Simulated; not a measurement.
## CdS (Greenockite, P6_3mc): energy less the reference against strain, fitted and tested on a withheld row

The database entry behind the starting cell differs from later determinations by our own check (about 0.35 % long), so it need not match the best structure at ambient conditions.

System: CdS (Greenockite, P6_3mc), 2 S and 2 Cd in the cell. From the study “CdS (Greenockite, P6_3mc) under uniaxial strain along c”.

Method: DFT LDA, scalar-relativistic, plane waves, PAW; PAW set soft_1. Settings shared by all rows: cutoff 420 eV. The PAW files were made for PBE; the program adapts parts of them to the functional of the run, but their partial waves stay those of PBE, an approximation that was not tested in this session. Only the zone centre was solved, so an instability at another wavevector cannot show here.

Stress is positive in compression; energies are extrapolated to zero smearing, and E0 is that at rest; the edges not held and the atoms are relaxed in each cell.

The table, with one value held back:

```
strain (%)  energy less the reference (meV/atom)
        -4                                 7.989
        -3                                     ?
        -2                                 2.056
        -1                                 0.523
         0                                 0.000
         1                                 0.527
         2                                 2.133
         3                                 4.841
         4                                 8.670
```

Fit the rows given and predict the energy less the reference at strain = -3 %.

**Law.** Counted from rest, the energy starts with the square of the strain, and a cubic term holds the first anharmonic part. In symbols, E = c2 x² + c3 x³, x in %, with energy less the reference in meV/atom.

**Fit.** Least squares on 7 rows gives c2 = 0.52093 and c3 = 0.0053393.

```
strain (%)  computed     fit  computed − fit
        -4     7.989  7.9932         -0.0042
        -2     2.056  2.0410          0.0150
        -1     0.523  0.5156          0.0074
         1     0.527  0.5263          0.0007
         2     2.133  2.1264          0.0066
         3     4.841  4.8325          0.0085
         4     8.670  8.6766         -0.0066
```

The cubic term is positive, so stretching costs more than compression of the same size.

**Prediction.** At strain = -3 % the law predicts 4.5442 meV/atom. The computed value is 4.562 meV/atom, 0.0178 above the prediction. The row lies between fitted rows, so this is an interpolation. The miss is 2.2 times the rms residual of the fit, 0.0081.

Measured cost of this study's runs, whether or not they are used above (LDA, CdS, 4 atoms, cutoff 420 eV), all on 8 threads of Arm Neoverse N1, shared host:

| run | k-mesh | runs | wall time |
| --- | --- | --- | --- |
| cell relaxation | 9×9×4 | 1 | 14 s |
| cell relaxation | 15×15×8 | 9 | 19 s to 1.7 min each |
| DFPT phonons | 15×15×8 | 9 | 6 to 10 min each |

[Logs are printed without paths, hosts, clocks, repeated set-up lines and the standing remarks that a program may print on its own settings, such as how far it seeks lower states.]

[Hosts, paths, dates, database ids (printed as entryN), source tags and the programs' standing remarks are cut or masked in the printed files.]
